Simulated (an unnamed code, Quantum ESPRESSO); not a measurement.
# RbCdF3 (Pm-3m): what goes wrong in a phonon run, part 2 of 2

Wanted: the program's answer to mistakes in the inputs for RbCdF3 (Pm-3m).

Quantum ESPRESSO 7.5; DFT LDA, scalar-relativistic, plane waves, GBRV ultrasoft pseudopotentials.

So far. Step 2 (Self-consistent run for the response): The cell stands at 0.056 GPa, close enough for phonons.

## 3. Linear response at Γ (continued)

Born charge (rows field, columns displacement), before the sum rule (e), principal values of the symmetric part by kind of site:

| atom | atoms with these values | low | middle | high | mean |
| --- | --- | --- | --- | --- | --- |
| Rb1 | 1 | 1.24 | 1.24 | 1.24 | 1.24 |
| Cd2 | 1 | 2.34 | 2.34 | 2.34 | 2.34 |
| F3 | 3 | -1.74 | -0.92 | -0.92 | -1.19 |

In full for F3:

```
-1.74  0.00  0.00
 0.00 -0.92  0.00
 0.00  0.00 -0.92
```

High-frequency dielectric tensor:

```
2.53 0.00 0.00
0.00 2.53 0.00
0.00 0.00 2.53
```

The acoustic modes at Γ come out as far as 8.8 cm⁻¹ from zero, where they should vanish, a small numerical error; the Born charges miss their sum rule by 0.0051 e, which is good.

## 4. Self-consistent run for the response: Gamma-only wave functions

A fault is put into the input on purpose.

scf.in

```
 &control
    calculation='scf',
    prefix='x',
    outdir='./tmp',
    pseudo_dir='./pseudo',
    tprnfor=.true.,
    tstress=.true.,
 /
 &system
    ibrav=0,
    nat=5,
    ntyp=3,
    ecutwfc=45.0,
    ecutrho=270.0,
    occupations='fixed',
    nbnd=23,
 /
 &electrons
    conv_thr=1.0d-10,
    mixing_beta=0.7,
    electron_maxstep=60,
 /
ATOMIC_SPECIES
 Rb     85.4678  Rb.upf
 Cd    112.4140  Cd.upf
 F      18.9984  F.upf
CELL_PARAMETERS angstrom
     4.336381570    0.000000000    0.000000000
     0.000000000    4.336381570    0.000000000
     0.000000000    0.000000000    4.336381570
ATOMIC_POSITIONS crystal
 Rb     0.000000000   0.000000000   0.000000000
 Cd     0.500000000   0.500000000   0.500000000
 F      0.000000000   0.500000000   0.500000000
 F      0.500000000   0.000000000   0.500000000
 F      0.500000000   0.500000000   0.000000000
K_POINTS gamma
```

On the command line:

```
$ OMP_NUM_THREADS=1 mpirun -n 4 pw.x -nk 1 -in scf.in > scf.out
```

The program printed:

```text
[banners, grids, parts of the stress and lines that vanish by symmetry left out]
[banner, memory and clock lines left out]
Program PWSCF v.7.5

[...]
kinetic-energy cutoff     =      45.0000  Ry
     charge density cutoff     =     270.0000  Ry
     scf convergence threshold =      1.0E-10
[...]
Exchange-correlation=  SLA  PZ   NOGX NOGC
                           (   1   1   0   0   0   0   0)
[...]
48 Sym. Ops., with inversion, found
[...]
number of k points=     1
[...]
End of self-consistent calculation
[...]
highest occupied, lowest unoccupied level (ev):     2.6541    7.1002
!    total energy              =    -313.82072792 Ry
[...]
convergence has been achieved in  11 iterations
[...]
atom    1 type  1   force =     0.00000000    0.00000000    0.00000000
     atom    2 type  2   force =     0.00000000    0.00000000    0.00000000
     atom    3 type  3   force =     0.00000000    0.00000000    0.00000000
     atom    4 type  3   force =     0.00000000    0.00000000    0.00000000
     atom    5 type  3   force =     0.00000000    0.00000000    0.00000000
     Total force =     0.000000     Total SCF correction =     0.000035
[...]
total   stress  (Ry/bohr**3)                   (kbar)     P=      -20.57
[...]
XML data file, charge density, pseudopotentials, collected wavefunctions
```

The program raised no error, yet the settings are not those of a careful run.

The fault: Gamma-only wave functions; the pressure is -2.057 GPa against 0.05600 GPa in the sound run.

ph.x needs complex wavefunctions on a k mesh.

## 5. Zone-centre response: Gamma-only wave functions

The response is run on the faulty ground state of the step before.

It starts from a fresh copy of the ground state of step 4.

ph.in

```
phonons
 &inputph
    prefix='x',
    outdir='./tmp',
    fildyn='b.dyn',
    tr2_ph=1.0d-18,
    epsil=.true.,
    niter_ph=50,
 /
0.000000000 0.000000000 0.000000000
```

On the command line:

```
$ OMP_NUM_THREADS=1 mpirun -n 4 ph.x -nk 1 -in ph.in > ph.out
```

The program printed:

```text
[banner, memory and clock lines left out]
Program PHONON v.7.5

     ./tmp/x.save/

     IMPORTANT: XC functional enforced from input :
     Exchange-correlation= PZ
                           (   1   1   0   0   0   0   0)
     Any further DFT definition will be discarded
     Please, verify this is what you really want

     negative rho (up, down):  8.631E-02 0.000E+00
     Reading collected, re-writing distributed wavefunctions in ./tmp/

 %%%%%%%%%%%%%%%%%%%%%%%%%%%%%%%%%%%%%%%%%%%%%%%%%%%%%%%%%%%%%%%%%%%%%%%%%%%%%%
     Error in routine phq_readin (1):
     cannot start from pw.x data file using Gamma-point tricks
 %%%%%%%%%%%%%%%%%%%%%%%%%%%%%%%%%%%%%%%%%%%%%%%%%%%%%%%%%%%%%%%%%%%%%%%%%%%%%%

     stopping ...
[abort message of the MPI launcher left out]
[abort message of the MPI launcher left out]
```

The program refused the input: “Error in routine phq_readin (1): cannot start from pw.x data file using Gamma-point tricks”.

The fault: Gamma-only wave functions.

ph.x needs complex wavefunctions on a k mesh.

## 6. Linear response at Γ: Raman tensors where ph.x has none

It starts from a fresh copy of the ground state of step 2.

ph.in, as its differences from that of step 5:

```diff
@@ -7,3 +7,3 @@
     epsil=.true.,
-    niter_ph=50,
+    lraman=.true.,
  /
```

On the command line:

```
$ OMP_NUM_THREADS=1 mpirun -n 4 ph.x -nk 4 -in ph.in > ph.out
```

The program printed:

```text
[banner, memory and clock lines left out]
Program PHONON v.7.5

     ./tmp/x.save/

     IMPORTANT: XC functional enforced from input :
     Exchange-correlation= PZ
                           (   1   1   0   0   0   0   0)
     Any further DFT definition will be discarded
     Please, verify this is what you really want

     G-vector sticks info

     negative rho (up, down):  8.550E-02 0.000E+00
     Reading collected, re-writing distributed wavefunctions in ./tmp/
[abort message of the MPI launcher left out]

 %%%%%%%%%%%%%%%%%%%%%%%%%%%%%%%%%%%%%%%%%%%%%%%%%%%%%%%%%%%%%%%%%%%%%%%%%%%%%%
     Error in routine phq_readin (1):
     The phonon code with US-PP and raman or elop not yet available
 %%%%%%%%%%%%%%%%%%%%%%%%%%%%%%%%%%%%%%%%%%%%%%%%%%%%%%%%%%%%%%%%%%%%%%%%%%%%%%

     stopping ...
[abort message of the MPI launcher left out]
```

The program refused the input: “Error in routine phq_readin (1)”.

The fault: Raman tensors where ph.x has none.

ph.x has third-order response for LDA, norm-conserving files and insulators alone.

## 7. What came out

```json
{"Gamma-only wave functions (pw.x)": "ran to the end; the pressure is -2.057 GPa against 0.05600 GPa in the sound run", "Gamma-only wave functions (ph.x)": "refused: Error in routine phq_readin (1): cannot start from pw.x data file using Gamma-point tricks", "Raman tensors where ph.x has none (ph.x)": "refused: Error in routine phq_readin (1)"}
```

What this shows: An error message ends the chain for Gamma-only wave functions and Raman tensors where ph.x has none.

[Host names and launcher messages were left out of these logs when they were recorded.]

[Logs are printed without paths, hosts, clocks, repeated set-up lines and the standing remarks that a program may print on its own settings, such as how far it seeks lower states.]

[Hosts, paths, dates, database ids (printed as entryN), source tags and the programs' standing remarks are cut or masked in the printed files.]
